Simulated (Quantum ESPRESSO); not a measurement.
## Collinear magnetic orders of MnAu4 with Quantum ESPRESSO

Does MnAu4 prefer parallel or opposed moments, or none?

Calculated with Quantum ESPRESSO 7.5; LDA; plane waves with GBRV 1.5 LDA potentials, no spin-orbit coupling.

Most raw output is cut from this account.

**1. Set-up**

The structure is tetragonal, space group I4/m (No. 87). Conventional cell: a = 6.531 Å, b = 6.531 Å, c = 4.002 Å, α = 90.00°, β = 90.00°, γ = 90.00°. Nearest to Mn lie 12 Au at 2.86 to 2.93 Å. Nearest to Au lie 9 Au at 2.85 to 2.98 Å and 3 Mn at 2.86 to 2.93 Å. Farther neighbours are not listed.

The cell comes from Materials Project 2023-11-01, a database of computed structures, and need not be the stable phase.

**2. Run 1 (ferro +)**

The signs are those of the starting moments on the seeded atoms, the atoms that are given a moment.

pw.in

```
&CONTROL
  calculation = 'scf'
  prefix = 'pwscf'
  outdir = './tmp'
  pseudo_dir = './pseudo'
  disk_io = 'nowf'
/
&SYSTEM
  ibrav = 0
  nat = 5
  ntyp = 2
  ecutwfc = 40
  ecutrho = 280
  nbnd = 41
  occupations = 'smearing'
  smearing = 'fd'
  degauss = 0.00734986
  nspin = 2
  starting_magnetization(1) = 0.2333
  starting_magnetization(2) = 0
/
&ELECTRONS
  conv_thr = 1d-08
  electron_maxstep = 150
  mixing_beta = 0.3
/
ATOMIC_SPECIES
Mn     54.9380 mn_lda_v1.5.uspp.F.UPF
Au    196.9666 au_lda_v1.uspp.F.UPF
CELL_PARAMETERS angstrom
  -3.2652766479    3.2652766479    2.0010586799
   3.2652766479   -3.2652766479    2.0010586799
   3.2652766479    3.2652766479   -2.0010586799
ATOMIC_POSITIONS crystal
Mn      0.0000000000    0.0000000000    0.0000000000
Au      0.6015449600    0.7953882600    0.3969332300
Au      0.7953882600    0.3984550400    0.1938433000
Au      0.2046117400    0.6015449600    0.8061567000
Au      0.3984550400    0.2046117400    0.6030667700
K_POINTS automatic
8 8 8 0 0 0
```

Command:

```bash
OMP_NUM_THREADS=1 mpirun -n 4 pw.x -nk 4 -in pw.in > pw.out
```

Elapsed: 2.2 min, on 4 MPI ranks of Arm Neoverse V1, shared host; peak memory 0.83 GiB.

Spin moment in the atom's sphere by atom:

```tsv
atom	spin moment in the atom's sphere (μB)
Mn1	3.92
Au2	0.03
Au3	0.03
Au4	0.03
Au5	0.03
```

Numbers from this step:

| Property | Result |
| --- | --- |
| smearing term TS | 0.05304 eV |
| magnetization | 4.086 μB |
| absolute magnetization | 4.357 μB |
| final state | ferromagnetic |

**3. Run 2 (antiferro q=(0,0,1/2) +−)**

The cell is doubled to 10 atoms to hold this order. The wavevector q is in fractions of the reciprocal vectors of the crystal's primitive cell, as the cells of these inputs are built from it; moments change sign between cells as cos(2π q·R).

pw.in

```
&CONTROL
  calculation = 'scf'
  prefix = 'pwscf'
  outdir = './tmp'
  pseudo_dir = './pseudo'
  disk_io = 'nowf'
/
&SYSTEM
  ibrav = 0
  nat = 10
  ntyp = 3
  ecutwfc = 40
  ecutrho = 280
  nbnd = 74
  occupations = 'smearing'
  smearing = 'fd'
  degauss = 0.00734986
  nspin = 2
  starting_magnetization(1) = 0.2333
  starting_magnetization(2) = -0.2333
  starting_magnetization(3) = 0
/
&ELECTRONS
  conv_thr = 2d-08
  electron_maxstep = 150
  mixing_beta = 0.3
/
ATOMIC_SPECIES
Mn1    54.9380 mn_lda_v1.5.uspp.F.UPF
Mn2    54.9380 mn_lda_v1.5.uspp.F.UPF
Au    196.9666 au_lda_v1.uspp.F.UPF
CELL_PARAMETERS angstrom
  -3.2652766479    3.2652766479    2.0010586799
   3.2652766479   -3.2652766479    2.0010586799
   6.5305532958    6.5305532958   -4.0021173598
ATOMIC_POSITIONS crystal
Mn1     0.0000000000    0.0000000000    0.0000000000
Mn2     0.0000000000    0.0000000000    0.5000000000
Au      0.6015449600    0.7953882600    0.1984666150
Au      0.6015449600    0.7953882600    0.6984666150
Au      0.7953882600    0.3984550400    0.0969216500
Au      0.7953882600    0.3984550400    0.5969216500
Au      0.2046117400    0.6015449600    0.4030783500
Au      0.2046117400    0.6015449600    0.9030783500
Au      0.3984550400    0.2046117400    0.3015333850
Au      0.3984550400    0.2046117400    0.8015333850
K_POINTS automatic
8 8 4 0 0 0
```

Wall time 10 min (4 MPI ranks); peak memory 1.9 GiB.

Spin moment in the atom's sphere by atom:

```tsv
atom	spin moment in the atom's sphere (μB)
Mn1	3.95
Mn2	-3.95
Au3	0.02
Au4	-0.02
Au5	0.05
Au6	-0.05
Au7	-0.05
Au8	0.05
Au9	-0.02
Au10	0.02
```

This step gave:

```yaml
smearing_term_ts: 0.1327 eV
magnetization: 0 μB
absolute_magnetization: 8.709 μB
final_state: antiferromagnetic
```

**4. Start 3: antiferro q=(1/2,1/2,1/2) +−**

The cell is doubled to 10 atoms to hold this order.

pw.in

```
&CONTROL
  calculation = 'scf'
  prefix = 'pwscf'
  outdir = './tmp'
  pseudo_dir = './pseudo'
  disk_io = 'nowf'
/
&SYSTEM
  ibrav = 0
  nat = 10
  ntyp = 3
  ecutwfc = 40
  ecutrho = 280
  nbnd = 74
  occupations = 'smearing'
  smearing = 'fd'
  degauss = 0.00734986
  nspin = 2
  starting_magnetization(1) = 0.2333
  starting_magnetization(2) = -0.2333
  starting_magnetization(3) = 0
/
&ELECTRONS
  conv_thr = 2d-08
  electron_maxstep = 150
  mixing_beta = 0.3
/
ATOMIC_SPECIES
Mn1    54.9380 mn_lda_v1.5.uspp.F.UPF
Mn2    54.9380 mn_lda_v1.5.uspp.F.UPF
Au    196.9666 au_lda_v1.uspp.F.UPF
CELL_PARAMETERS angstrom
  -6.5305532958    6.5305532958    4.0021173598
   0.0000000000    0.0000000000    4.0021173598
   0.0000000000    6.5305532958    0.0000000000
ATOMIC_POSITIONS crystal
Mn1     0.0000000000    0.0000000000    0.0000000000
Mn2     0.5000000000    0.0000000000    0.0000000000
Au      0.7046117350    0.7953882600    0.3969332300
Au      0.2046117350    0.7953882600    0.3969332300
Au      0.1015449600    0.3984550400    0.1938433000
Au      0.6015449600    0.3984550400    0.1938433000
Au      0.3984550400    0.6015449600    0.8061567000
Au      0.8984550400    0.6015449600    0.8061567000
Au      0.7953882650    0.2046117400    0.6030667700
Au      0.2953882650    0.2046117400    0.6030667700
K_POINTS automatic
4 8 8 0 0 0
```

Wall time 5.8 min (4 MPI ranks); peak memory 1.5 GiB.

Spin moment in the atom's sphere by atom:

```tsv
atom	spin moment in the atom's sphere (μB)
Mn1	3.97
Mn2	-3.97
Au3	0.02
Au4	-0.02
Au5	0.02
Au6	-0.02
Au7	-0.02
Au8	0.02
Au9	-0.02
Au10	0.02
```

Read from the output:

* smearing term TS: 0.1320 eV
* magnetization: 0 μB
* absolute magnetization: 8.678 μB
* final state: antiferromagnetic

**5. Run 4, typed as no spin polarisation**

pw.in

```
&CONTROL
  calculation = 'scf'
  prefix = 'pwscf'
  outdir = './tmp'
  pseudo_dir = './pseudo'
  disk_io = 'nowf'
/
&SYSTEM
  ibrav = 0
  nat = 5
  ntyp = 2
  ecutwfc = 40
  ecutrho = 280
  nbnd = 39
  occupations = 'smearing'
  smearing = 'fd'
  degauss = 0.00734986
/
&ELECTRONS
  conv_thr = 1d-08
  electron_maxstep = 150
  mixing_beta = 0.3
/
ATOMIC_SPECIES
Mn     54.9380 mn_lda_v1.5.uspp.F.UPF
Au    196.9666 au_lda_v1.uspp.F.UPF
CELL_PARAMETERS angstrom
  -3.2652766479    3.2652766479    2.0010586799
   3.2652766479   -3.2652766479    2.0010586799
   3.2652766479    3.2652766479   -2.0010586799
ATOMIC_POSITIONS crystal
Mn      0.0000000000    0.0000000000    0.0000000000
Au      0.6015449600    0.7953882600    0.3969332300
Au      0.7953882600    0.3984550400    0.1938433000
Au      0.2046117400    0.6015449600    0.8061567000
Au      0.3984550400    0.2046117400    0.6030667700
K_POINTS automatic
8 8 8 0 0 0
```

Elapsed: 88 s, on 4 MPI ranks; peak memory 0.75 GiB; 5.9 min of CPU time.

Read from the output:

```yaml
smearing_term_ts: 0.3324 eV
final_state: non-magnetic (no spin polarisation)
```

**6. The states side by side**

An order is kept where moments of 0.15 μB or more survive with the typed signs; meshes match where a doubled cell samples the same k points as the first cell.

Orders:

```tsv
start	final state	typed order kept	energy over the lowest (meV a seeded atom)	largest site moment (μB)	net moment (μB a cell of the first run)	mesh matched	CPU time (s)
ferro +	ferromagnetic	yes	0	3.922	4.086	yes	524.5
antiferro q=(0,0,1/2) +-	antiferromagnetic	yes	81.85	3.95	0	yes	2488
antiferro q=(1/2,1/2,1/2) +-	antiferromagnetic	yes	98.16	3.97	0	yes	1394
no spin polarisation	non-magnetic	-	1754	0	0	yes	351.5
```

**7. What came out**

```
lowest state found      : ferromagnetic (from ferro +)
largest site moment     : 3.92 μB
next state with moments : antiferromagnetic, 81.8 meV a seeded atom higher
state without moments   : 1754 meV a seeded atom higher
```

**Reading.** Forming the moments gains more than four times the spread of the orders, as local moments do. Only these 4 starts were compared; other wavevectors, canted and longer-period orders were not. Energies are free energies at an electronic temperature of 1160 K, which lowers moments and differences where the moments are itinerant.

[Logs and program files are shortened in this print: banners, set-up blocks, solver, clock and traceback lines can be left out without a mark of their own.]

[Logs are printed without paths, hosts, clocks, repeated set-up lines and the standing remarks that a program may print on its own settings, such as how far it seeks lower states.]

[Hosts, paths, dates, database ids (printed as entryN), source tags and the programs' standing remarks are cut or masked in the printed files.]

[Where a cell is said to come from a database of computed structures, the database is the Materials Project.]
